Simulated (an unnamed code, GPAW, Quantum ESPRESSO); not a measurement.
# The (110) face of bcc Na (4-atom slab): surface electronic structure, part 3 of 3

Aim: the bands that angle-resolved photoemission would see on the (110) face of bcc Na (4-atom slab), and the vacuum level.

unnamed code, Quantum ESPRESSO 7.5 and GPAW 26.7.0; DFT, PBE, plane-wave PAW, default files, scalar-relativistic (the session's first sound run).

So far, work function, upper face (eV): step 3 (relaxation, PBE) 2.84; step 4 (layer-resolved bands, DOS and potential, PBE) 2.83; step 6 (Quantum ESPRESSO: planar potential) 2.83.

## 9. The same cell in GPAW (continued)

A(k,E), total over k along the path and E. Zero: Fermi level.

Values in eV⁻¹, 12 rows by 16 columns, each cell a mean:
```
2.9 2.8 1.0 1.9 1.9 1.4 2.1 2.3 1.4 1.2 1.9 1.6 1.5 2.1 1.1 2.2
3.1 2.6 1.0 0.4 0.4 1.3 1.9 1.7 1.1 1.0 2.0 1.0 0.6 0.2 1.0 1.9
0.9 0.9 0.8 0.9 0.9 0.9 2.1 1.7 0.9 1.2 2.2 1.1 0.9 1.1 0.9 1.7
0.0 0.5 1.0 1.0 1.0 0.7 2.0 1.4 0.7 1.3 0.8 1.0 0.9 1.1 0.8 1.6
0.0 0.1 1.1 1.1 1.1 1.2 0.3 0.7 1.7 0.8 0.1 1.0 1.0 1.0 1.0 0.8
0.0 0.0 0.8 1.0 0.9 1.2 0.0 0.0 0.1 0.0 0.0 0.7 1.2 0.8 1.5 0.1
0.0 0.0 0.1 1.3 1.4 0.2 0.0 0.0 0.0 0.0 0.0 0.0 1.0 1.5 0.4 0.0
0.0 0.0 0.0 0.0 0.0 0.0 0.0 0.0 0.0 0.0 0.0 0.0 0.0 0.1 0.0 0.0
0.0 0.0 0.0 0.0 0.0 0.0 0.0 0.0 0.0 0.0 0.0 0.0 0.0 0.0 0.0 0.0
0.0 0.0 0.0 0.0 0.0 0.0 0.0 0.0 0.0 0.0 0.0 0.0 0.0 0.0 0.0 0.0
0.0 0.0 0.0 0.0 0.0 0.0 0.0 0.0 0.0 0.0 0.0 0.0 0.0 0.0 0.0 0.0
0.0 0.0 0.0 0.0 0.0 0.0 0.0 0.0 0.0 0.0 0.0 0.0 0.0 0.0 0.0 0.0
```
Columns: k along the path (Å⁻¹) from 0 to 5.53 (not evenly spaced); rows upwards: E (eV) from -7.7 to 2.76.

Peaks of A(k,E) at the labelled points: for each region the eleven nearest the zero at most, each over 6 % of that point's highest, and the highest may be left out; weight and spread sum the levels within three half widths or 0.3 eV, so near peaks share levels. Peaks of the spectral function, the first 40 of 72 rows:

| point | weight on | E (eV) | A (1/eV) | weight near the peak | rms spread of levels (eV) |
| --- | --- | --- | --- | --- | --- |
| (½,0) | total | 0.84 | 6.398 | 1 | 0 |
| (½,0) | total | 1.3 | 12.24 | 2 | 0.009 |
| (½,0) | total | 1.82 | 6.569 | 1 | 0 |
| (½,0) | total | 2.24 | 6.512 | 1 | 0 |
| (½,0) | total | 2.76 | 6.513 | 1 | 0 |
| (½,0) | top | 0.84 | 0.989 | 0.152 | 0 |
| (½,0) | top | 1.3 | 2.933 | 0.47 | 0.009 |
| (½,0) | top | 1.82 | 2.091 | 0.32 | 0 |
| (½,0) | top | 2.24 | 2.02 | 0.311 | 0 |
| (½,0) | top | 2.76 | 2.059 | 0.317 | 0 |
| (½,0) | middle | 0.84 | 2.188 | 0.346 | 0 |
| (½,0) | middle | 1.28 | 2.607 | 0.412 | 0.006 |
| (½,0) | middle | 1.82 | 0.323 | 0.041 | 0 |
| (½,0) | middle | 2.24 | 2.125 | 0.332 | 0 |
| (½,0) | middle | 2.76 | 2.04 | 0.316 | 0 |
| Γ | total | -3.04 | 6.423 | 1 | 0 |
| Γ | total | -2.52 | 6.235 | 1 | 0 |
| Γ | total | -1.52 | 6.377 | 1 | 0 |
| Γ | total | -0.32 | 6.387 | 1 | 0 |
| Γ | total | 0.78 | 6.292 | 1 | 0 |
| Γ | total | 2.16 | 6.345 | 1 | 0 |
| Γ | total | 2.52 | 6.302 | 1 | 0 |
| Γ | top | -3.04 | 0.973 | 0.15 | 0 |
| Γ | top | -2.52 | 2.038 | 0.329 | 0 |
| Γ | top | -1.52 | 2.02 | 0.317 | 0 |
| Γ | top | -0.32 | 1.925 | 0.301 | 0 |
| Γ | top | 0.78 | 2.043 | 0.325 | 0 |
| Γ | top | 2.16 | 1.883 | 0.301 | 0 |
| Γ | top | 2.52 | 0.714 | 0.109 | 0 |
| Γ | middle | -3.04 | 2.264 | 0.355 | 0 |
| Γ | middle | -2.52 | 0.276 | 0.041 | 0 |
| Γ | middle | -1.52 | 2.037 | 0.321 | 0 |
| Γ | middle | -0.32 | 0.652 | 0.102 | 0 |
| Γ | middle | 0.78 | 1.004 | 0.16 | 0 |
| Γ | middle | 2.16 | 0.715 | 0.114 | 0 |
| Γ | middle | 2.52 | 0.212 | 0.032 | 0 |
| (0,½) | total | 0.04 | 12.78 | 2 | 0 |
| (0,½) | total | 0.52 | 12.63 | 2 | 0 |
| (0,½) | total | 1.58 | 12.79 | 2 | 0 |
| (0,½) | total | 2.74 | 12.63 | 2 | 0 |

The planar mean, electrostatic potential oscillates, so the rows of the table below give means over windows of 1 Å about each position, cut where the curve ends. Its maxima inside the range that stand out by 2 % of the span (Å: eV): 8.6: 1.71, 11.5: 1.93, 14.5: 1.71. Its minima: 7.1: -3.33, 10.0: -3.24, 13.1: -3.24, 16.0: -3.33.

From the Fermi level. Planar mean, electrostatic potential against z; means over each step:

| z (Å) | planar mean, electrostatic potential (eV) |
| --- | --- |
| 0 | 2.83 |
| 1 | 2.83 |
| 2 | 2.83 |
| 3 | 2.82 |
| 4 | 2.77 |
| 5 | 2.49 |
| 6 | 1.15 |
| 7 | -2.36 |
| 8 | 0.405 |
| 9 | 0.945 |
| 10 | -2.35 |
| 11 | 0.898 |
| 12 | 1.13 |
| 13 | -2.33 |
| 14 | 0.718 |
| 15 | 0.687 |
| 16 | -2.44 |
| 17 | 0.924 |
| 18 | 2.44 |
| 19 | 2.76 |
| 20 | 2.82 |
| 21 | 2.83 |
| 22 | 2.83 |

Table of DOS by E, zero at the Fermi level; read off at these points:

| E (eV) | DOS (states/eV/cell) |
| --- | --- |
| -3.500 | 0 |
| -3.250 | 0.02 |
| -3.000 | 0.345 |
| -2.750 | 0.538 |
| -2.500 | 0.829 |
| -2.250 | 1.05 |
| -2.000 | 1.03 |
| -1.750 | 1.14 |
| -1.500 | 1.27 |
| -1.300 | 1.76 |
| -1.250 | 1.75 |
| -1.000 | 1.44 |
| -0.800 | 1.84 |
| -0.750 | 1.76 |
| -0.500 | 1.44 |
| -0.250 | 2.27 |
| 0.000 | 2.00 |
| 0.250 | 2.39 |
| 0.500 | 2.22 |
| 0.750 | 2.51 |
| 1.000 | 2.88 |
| 1.250 | 2.78 |
| 1.500 | 2.36 |
| 1.750 | 2.66 |
| 2.000 | 3.06 |
| 2.250 | 3.17 |
| 2.500 | 3.94 |
| 2.600 | 3.94 |
| 2.750 | 3.84 |
| 3.000 | 3.88 |
| 3.250 | 3.53 |
| 3.500 | 3.92 |

Levels are drawn here with a half width of 0.05 eV, so heights of A(k,E) don't compare between steps with other widths.

## 10. The programs side by side

Same cell, functional and SCF mesh; potentials, basis and cutoffs are each program's own. Levels count from each run's own zero.

| quantity | unnamed code | QE | GPAW |
| --- | --- | --- | --- |
| work function, upper face (eV) | 2.83 | 2.83 | 2.83 |
| level at (½,0) (eV) | 0.83 | 0.83 | 0.83 |
| level at (½,0) (eV) | 1.28 | 1.28 | 1.28 |
| level at (½,0) (eV) | 1.30 | 1.30 | 1.30 |
| level at (½,0) (eV) | 1.82 | 1.82 | 1.82 |
| level at Γ (eV) | -1.52 | -1.52 | -1.52 |
| level at Γ (eV) | -0.32 | -0.32 | -0.32 |
| level at Γ (eV) | 0.79 | 0.79 | 0.79 |
| level at Γ (eV) | 2.15 | 2.16 | 2.15 |
| level at (0,½) (eV) | 0.04 | 0.04 | 0.04 |
| level at (0,½) (eV) | 0.53 | 0.53 | 0.53 |
| level at (0,½) (eV) | 1.58 | 1.58 | 1.58 |
| level at (0,½) (eV) | 2.73 | 2.74 | 2.73 |

## 11. What came out

| Quantity | Value |
| --- | --- |
| work function | 2.83 eV |

What this shows: The Fermi level of the (110) face of bcc Na (4-atom slab) lies 2.83 eV below the vacuum. At 21.2 eV the valence spectrum has its highest listed peaks within 10.8 eV at 0.3 eV (Na 3s) and 0.8 eV (Na 3s). At 1486.7 eV the valence spectrum has its highest listed peaks within 13 eV at 0.3 eV (Na 3s) and 0.8 eV (Na 3s), and the deeper Na 2p line at 25.1 eV is higher still (without the spin–orbit splitting that a measurement shows). The shell named is the one with most of the intensity, cross sections included, not always the one with most states there. In the main run, from 1486.7 eV towards hard X-rays the Na 3s share grows by 20 points, as its cross section falls more slowly with photon energy than those of the shells it gains on. The plane-wave programs agree on the work function, upper face to 0.01 eV. Over the 12 levels in this table, those of QE differ from the unnamed code's by 0.001 eV on average and 0.005 eV at most, matching each to the nearest level within 0.3 eV. Over the 12 levels in this table, those of GPAW differ from the unnamed code's by 0.000 eV on average and 0.001 eV at most, matching each to the nearest level within 0.3 eV. Small or evenly spaced maxima in the DOS and spectra can be ripples of the k-mesh or the slab's few quantum-well levels. The slab's own atoms span 8.8 Å, so bulk bands appear as a few quantum-well levels, and states of the two faces can mix.

Wall times in the study that this comes from, which may hold more runs than are used here (PBE, Na, 4 atoms), on shared hosts:

| program | run | k-mesh | cutoff | hardware | wall time |
| --- | --- | --- | --- | --- | --- |
| unnamed code | SCF, states at listed k-points, fields at the nuclei and DOS | 18×18×1 | 420 eV | 8 threads of AMD EPYC 7B13 (Zen 3) | 5.4 s |

Each time is that of one step. Some steps read the files of earlier runs, which need not all be listed here.

[Logs are printed without paths, hosts, clocks, repeated set-up lines and the standing remarks that a program may print on its own settings, such as how far it seeks lower states.]

[Hosts, paths, dates, database ids (printed as entryN), source tags and the programs' standing remarks are cut or masked in the printed files.]

[Maps of the electrostatic potential energy from the unnamed code leave out the sawtooth potential of an applied field or a dipole correction, so their vacuum need not be flat; work functions include it.]
